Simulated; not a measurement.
# V_O (site 1) (0) in a 72-atom cell of ZnP2O6 (C2/c), part 2 of 2

Aim: the structure, spin and electronic states of V_O (site 1) in ZnP2O6 (C2/c) with charge 0. The model is a cell of 72 host atoms with 1 O taken out.

Plane-wave PAW DFT, PBEsol; relaxation and single points of a defect supercell.

So far: The starting structure; Geometry, PBEsol.

### Step 3. Single point on the relaxed structure

Level of this step: plane-wave PAW DFT, PBEsol; single point of a neutral defect supercell on the structure relaxed with PBEsol.

The relaxed structure is kept and the sampling changed to a 2×2×2 shifted mesh. This run also reports how far each state near the gap is spread.

The sampling is now a 2×2×2 shifted mesh.

File q0.point/input.yaml:

```yaml
crystal:
  checkpoint: "../q0.relax.run"
  host: checkpoint
basis:
  ecutwfc: 420
  xc_grid: 2
hamiltonian:
  xc: pbesol
kpoints:
  mp_grid: { grid: [2, 2, 2], shift: [0.5, 0.5, 0.5] }
scf:
  occupations: { method: fermi_dirac, width: 0.01 }
  max_iter: 100
output:
  forces: true
  eigenvalues: true
  charged_corrections:
    epsilon: [2.92, 3.0, 2.95]
    static_epsilon: [[6.07, 0.0, -0.33], [0.0, 7.97, 0.0], [-0.33, 0.0, 7.91]]
    defect_position: [0.479477, 0.676018, 0.447377]
  eigenstates: { localisation: true }
  populations: true
  band_densities: [{ bands: [v1, v1] }, { bands: [c1, c1] }]
  write_density: true
  write_potential: true
  volumetric_format: npy
checkpoint:
  read: "../q0.relax.run"
  write: "../q0.point.run"
  compress: false
  write_wavefunctions: false
  write_every: 100000
```

Run with:

```sh
dft run input.yaml --threads 4 --pin off --max-ram 7536MiB --backend cpu --events-out ev --progress --plain --runs-dir out
```

Numbers of over 12 decimals in the logs are rounded to 6 here.

What it wrote:

```text
[...]
crystal.checkpoint: the structure is that of <dir>, a `relax` run, at its step 11: its result, under pbesol at a charge of 0 e; 71 atoms read, 0 with a starting moment; crystal.structure_sha256 for this input is
[...]
Crystal: 71 atoms, lattice volume = 823.122 Å³
Basis set: ecut = 420 eV, 16069 PW (Γ), exchange–correlation on 144×128×180 points (8 copies of the dense FFT grid, shifted against one another)
Bands: 300, of which v1, the nominal top of the filled ones, is band 229 counted from 1 (228 counted from 0)
Symmetry: 1 space group operations
[...]
k-points: 4 of 8 (time reversal used)
[...]
Stability of the state it starts from, as read at its close in the unpolarized treatment: not read negative (Ritz values of 1 − χ₀K, real part plus size of imaginary part, from 1.0 to 1.4, by its mixing steps under no symmetry)
[...]
iter 1 solved again at ethr=6.11e-7 eV; its pass at ethr=3.10e-3 eV (dr2=2.80e-3 eV) is discarded
[...]
SCF iter   6: F=-64473.611254 eV  HF=-64473.611254 eV  |F-HF|=1.05e-9  |Δ(HF+E_count)|=   4.21e-8  Δρ=1.36e-6  dr2=1.53e-8  ethr=2.18e-11  ⟨swp⟩=9.2  Hψ=7364  notcnv=0
SCF 1 converged in 6 iterations: F = -64473.611254 eV  dr2 = 1.53e-8
[...]
SCF converged after 6 iterations
Free energy (F): -64473.611254 eV
[...]
Internal energy: -64473.611254 eV  (E = F + TS)
E sigma→0 (E₀):  -64473.611254 eV
Fermi energy:    7.160702 eV
[...]
--- Forces (eV/Å), atoms counted from 1 ---
  atom   1  Zn     0.00200420    -0.00386249    -0.00245596
  atom   2  Zn    -0.00245357    -0.00598881    -0.00028729
  atom   3  Zn    -0.00143392    -0.00304089     0.00508178
  [... 2 atoms left out ...]
  atom   6  Zn     0.01000114     0.00298372     0.00213106
  [... 6 atoms left out ...]
  atom  13  P     -0.01639106     0.01113515    -0.01405465
  [... 15 atoms left out ...]
  atom  29  O      0.00702029    -0.00612507     0.00174689
  [... 13 atoms left out ...]
  atom  43  O     -0.01033911     0.00182822     0.00561277
  [... 6 atoms left out ...]
  atom  50  O     -0.00123590    -0.00150328    -0.00670264
  [... 10 atoms left out ...]
  atom  61  O     -0.00074014    -0.00728682     0.01250302
  [... 5 atoms left out ...]
  atom  67  O      0.00479545    -0.00088156    -0.00782138
  [... 1 atom left out ...]
  atom  69  O      0.00981725     0.00026099    -0.00724008
  atom  70  O      0.01082689    -0.00656371    -0.01018600
  [... 1 atom left out ...]
  max |Σ_I F_I| component: 1.02e-5 eV/Å
--- Band table (eV) ---
[...]
[... further k-points left out ...]
--- Löwdin populations: 71 sites ---
  site symbol       q [e]
     0     Zn     10.4929
     1     Zn     10.4823
     2     Zn     10.4891
  [... 2 atoms left out ...]
     5     Zn     10.5264
  [... 6 atoms left out ...]
    12      P      3.7444
  [... 15 atoms left out ...]
    28      O      6.8664
  [... 13 atoms left out ...]
    42      O      6.8979
  [... 6 atoms left out ...]
    49      O      6.7016
  [... 10 atoms left out ...]
    60      O      6.7035
  [... 5 atoms left out ...]
    66      O      6.8966
  [... 1 atom left out ...]
    68      O      6.9080
    69      O      6.9143
  [... 1 atom left out ...]
  spilling = 0.015262 (of n_electrons = 458.000000)
--- Band densities, each state counted as filled ---
  window                                       electrons  max residual (eV)  cut levels
  bands: [v1, v1]                               2.000000             3.0e-9           0
  bands: [c1, c1]                               2.000000             1.8e-4           0
```

The job ended after 77 s (4 threads of Arm Neoverse V2, shared host; peak memory 4.5 GiB).

Under PBEsol at a 2×2×2 shifted mesh the largest force component on this structure is 0.02 eV/Å.

From eigenstates.tsv, first k-point; energies on the run's zero. The participation number counts the atoms that a state is spread over, of 71; bands count from 0.

```
spin  band  energy (eV)  occupation  participation  largest share on  share
both   223        4.033        2.00           37.1               O66   0.06
both   224        4.082        2.00           38.0               O70   0.06
both   225        4.099        2.00           33.4               O32   0.08
both   226        4.125        2.00           35.5               O41   0.07
both   227        4.245        2.00           13.6               O29   0.21
both   228        4.960        2.00            5.8               P13   0.34
both   229        9.345        0.00           34.8               Zn6   0.12
both   230        9.951        0.00           15.3               Zn6   0.18
both   231       10.259        0.00           21.7               Zn3   0.14
both   232       10.694        0.00           36.2               P13   0.11
both   233       10.860        0.00           41.6               P13   0.09
```

Under PBEsol at the first k-point of a 2×2×2 shifted mesh, the highest filled state is spread over 6 of 71 atoms, and the lowest empty one, 4.38 eV above it, is spread over 35 of 71 atoms.

Valence electrons by atom (Löwdin), nearest atoms first, with the excess over far atoms of the same element, which can also hold differences between inequivalent host sites (the log counts sites from 0):

```
atom  distance from the centre (Å)  electrons  excess
 P13                          1.33      3.744   0.916
 Zn6                          1.98     10.526   0.046
 Zn3                          2.41     10.489   0.008
 O50                          2.48      6.702  -0.129
 O29                          2.55      6.866   0.036
 O61                          2.57      6.703  -0.127
 O67                          2.68      6.897   0.066
 O70                          2.73      6.914   0.084
```

Smooth density of the highest filled band in the ab plane at fractional z = 0.447, through the centre, with atoms of Zn and P and O within 0.45 Å of it.

Values in Å⁻³, 13 rows by 16 columns, each cell a mean:
```
0.00 0.00 0.00 0.00 0.04 0.11 0.02 0.00 0.01 0.06 0.02 0.00 0.00 0.00 0.00 0.00
0.00 0.00 0.00 0.00 0.02 0.07 0.01 0.01 0.05 0.06 0.00 0.00 0.00 0.00 0.00 0.00
0.00 0.00 0.00 0.00 0.01 0.02 0.05 0.14 0.08 0.01 0.00 0.00 0.00 0.00 0.00 0.00
0.00 0.00 0.00 0.00 0.00 0.01 0.15 0.35 0.17 0.03 0.00 0.00 0.00 0.00 0.00 0.00
0.00 0.00 0.00 0.00 0.00 0.01 0.04 0.08 0.05 0.01 0.00 0.00 0.00 0.00 0.00 0.00
0.00 0.00 0.00 0.00 0.00 0.00 0.01 0.01 0.01 0.00 0.01 0.02 0.00 0.00 0.00 0.00
0.00 0.00 0.00 0.00 0.00 0.00 0.00 0.00 0.00 0.00 0.00 0.01 0.00 0.00 0.00 0.00
0.00 0.00 0.00 0.00 0.00 0.00 0.00 0.00 0.00 0.00 0.00 0.00 0.00 0.00 0.00 0.00
0.00 0.00 0.00 0.00 0.00 0.00 0.00 0.00 0.00 0.00 0.00 0.00 0.00 0.00 0.00 0.00
0.00 0.00 0.00 0.00 0.00 0.00 0.00 0.00 0.00 0.00 0.00 0.00 0.00 0.00 0.00 0.00
0.01 0.00 0.00 0.00 0.00 0.00 0.00 0.00 0.00 0.00 0.00 0.00 0.00 0.00 0.00 0.01
0.00 0.00 0.04 0.03 0.00 0.00 0.00 0.00 0.00 0.00 0.00 0.00 0.00 0.00 0.00 0.00
0.00 0.00 0.05 0.08 0.01 0.02 0.01 0.00 0.00 0.01 0.00 0.00 0.00 0.00 0.00 0.00
```
Columns run along a (10.2 Å), rows up along b (9.5 Å). Atoms in or near the plane, at fractional coordinates: Zn at (0.19, 0.06), Zn at (0.70, 0.56), P at (0.43, 0.80), P at (0.95, 0.31), O at (0.35, 0.94), O at (0.84, 0.95), O at (0.99, 0.17), O at (0.10, 0.44), O at (0.59, 0.94).

Smooth density of the lowest empty band in the ab plane at fractional z = 0.447, through the centre, with atoms of Zn and P and O within 0.45 Å of it.

Ten even steps from '0' (-0.71 × 1e-2 Å⁻³) to '9' (9.65 × 1e-2 Å⁻³), each cell a mean:
```
00000111100000001111000000000
00000001110000011111000110000
00000000111000025200000110000
00000000000001211100000000000
00000000000114851000000000000
00000000000137962000000000000
00000000001012321000000000000
00000000111110000111100000000
00000000123432111121111000000
00000001134665322221111100000
00000001124665432220001100000
00000000012454321121111000000
00000000111122110011210000000
00110000242011000001110121001
01110000121000000001110121011
00000010000000000011110000000
10000011000000000111110000100
00000000000000000011100000000
10000000000000000000000000011
20001000000000000000000000013
10011111000000000000000000001
00011011100000000000000011000
00010001100000000000000011100
00001001100000000110000000100
```
Columns run along a (10.2 Å), rows up along b (9.5 Å). Atoms in or near the plane, at fractional coordinates: Zn at (0.19, 0.06), Zn at (0.70, 0.56), P at (0.43, 0.80), P at (0.95, 0.31), O at (0.35, 0.94), O at (0.84, 0.95), O at (0.99, 0.17), O at (0.10, 0.44), O at (0.59, 0.94).

Electrostatic potential energy in the ab plane at fractional z = 0.447, through the centre, with atoms of Zn and P and O within 0.45 Å of it. With pseudopotentials it is smooth inside the atoms' cores, unlike the true potential.

Ten even steps from '_' (-38 eV) to '@' (11 eV), each cell a mean:
```
@@@@@@%%**++++##%%%%@@@@@@@@@@%%**##@@@@@@@@%%####%%@@@@@@
@@@@@@@@@@@@@@@@++::==##%%%%##--__::**@@@@@@**::::##@@@@@@
@@@@@@@@@@@@@@@@++::::==::::++--__..**%%%%%%##----##@@@@@@
@@%%%%%%%%@@@@@@%%**++..____..++++**%%%%%%%%@@%%%%@@@@@@@@
%%##++++##%%@@@@@@@@##..______++%%@@@@@@%%@@@@@@@@@@@@@@@@
%%**--::++##@@@@@@@@%%++..__::**%%@@@@@@@@@@@@@@@@@@@@@@@@
%%##==--++##@@@@@@@@@@%%######%%@@@@@@@@@@@@@@@@@@@@@@@@@@
@@%%######%%@@@@@@@@@@@@@@@@@@@@@@@@@@@@@@@@@@@@@@@@@@@@@@
@@@@@@%%@@@@@@@@@@@@@@@@@@@@@@@@@@@@##**++##%%@@@@@@@@@@@@
@@@@@@@@@@@@@@@@@@@@%%%%@@@@@@@@@@%%==::..::**%%@@@@@@@@@@
@@@@@@@@@@@@@@@@@@@@%%%%%%@@@@@@@@##--____..==%%@@@@@@@@@@
@@@@@@@@@@@@@@@@@@@@%%%%%%@@@@@@@@%%++::..::++%%@@@@@@@@@@
@@##++##@@@@@@@@%%**##%%@@@@@@@@@@@@%%**==++##%%##%%@@@@@@
##::__..##@@@@@@++::--%%@@@@@@@@@@@@@@%%%%%%%%++::--##****
--::__..**%%%%%%##====%%@@@@@@@@@@%%@@@@@@@@@@**::::::____
__==++**%%%%%%%%@@@@@@@@@@@@@@@@%%##%%%%@@@@@@@@##++..____
__++%%@@@@@@%%@@@@@@@@@@@@@@@@%%**++++##%%@@@@@@@@##::____
==##%%@@@@@@@@@@@@@@@@@@@@@@@@##++::--**%%@@@@@@@@%%**--..
..**@@@@@@@@@@@@@@@@@@@@@@@@@@%%**====**%%@@@@@@@@@@%%==__
__==@@@@%%%%@@@@@@@@@@@@@@@@@@@@%%####%%@@@@@@@@@@@@%%::__
..++%%%%++++**%%@@@@@@@@@@@@@@@@@@@@@@@@@@@@@@@@@@@@@@++..
##%%%%++::..::++%%@@@@@@@@@@@@@@@@@@@@@@@@@@@@@@@@%%@@%%##
@@@@%%==..____--%%@@@@@@@@@@@@@@@@@@@@@@@@@@@@@@%%%%%%@@@@
@@@@%%**::..::==%%@@@@@@@@@@@@@@@@@@@@@@@@@@@@@@%%%%%%%%@@
```
Columns run along a (10.2 Å; values clipped at the 3rd and 97th percentile), rows up along b (9.5 Å). Atoms in or near the plane, at fractional coordinates: Zn at (0.19, 0.06), Zn at (0.70, 0.56), P at (0.43, 0.80), P at (0.95, 0.31), O at (0.35, 0.94), O at (0.84, 0.95), O at (0.99, 0.17), O at (0.10, 0.44), O at (0.59, 0.94).

From the caveats of place-levels on the PBEsol run of this state at a 2×2×2 shifted mesh, each cut to its opening words:

- charge 0: its displacements don't fall off away from the defect: farther atoms stand 0.032 Å off the host's places

### Step 4. Summary of results

| Property | Result |
| --- | --- |
| charge | 0 |
| total moment | none, the run has no spin polarisation |
| energy gained in the first finished relaxation of this state as set up | 2.92 eV, from the randomly displaced start |
| largest displacement from the ideal sites | 0.23 Å |
| atoms nearest to the centre | P 1.33, Zn 1.98, Zn 2.41, O 2.48, O 2.55, O 2.57 Å |
| highest filled state at the first k-point | spread over 6 of 71 atoms |
| lowest empty state at the first k-point | 4.38 eV above it, spread over 35 of 71 atoms |

**Reading.** At charge 0 the cell relaxes by 2.92 eV from its start (a figure that depends in part on that start) in its first finished relaxation; after the last one (PBEsol) atoms stand up to 0.23 Å from the ideal sites; at the first k-point the highest filled state is spread over 6 of 71 atoms and the lowest empty one lies 4.38 eV above it. place-levels (PBEsol) holds charge 0 at 0 μB, and puts (+1/0) at 0.79 eV (no change of the lowest state) and (0/−1) at 5.07 eV above the valence top, with a gap of 4.82 eV. The energy fell by 2.916 eV from the randomly displaced start; against the sites as typed, P13 ends farthest off, by 0.23 Å, once the mean shift is taken out. Keep in mind: PBEsol makes the gap too small and tends to spread out bound carriers.

[Logs are printed without paths, hosts, clocks, repeated set-up lines and the standing remarks that a program may print on its own settings, such as how far it seeks lower states.]

[Hosts, paths, dates, database ids (printed as entryN), source tags and the programs' standing remarks are cut or masked in the printed files.]

[A defect's name tells the site on which it was built; relaxed atoms can leave that site.]

[For some hosts the program warned that the k-mesh of the response run may be too coarse for force constants and the static dielectric constant; such warnings are not shown here.]
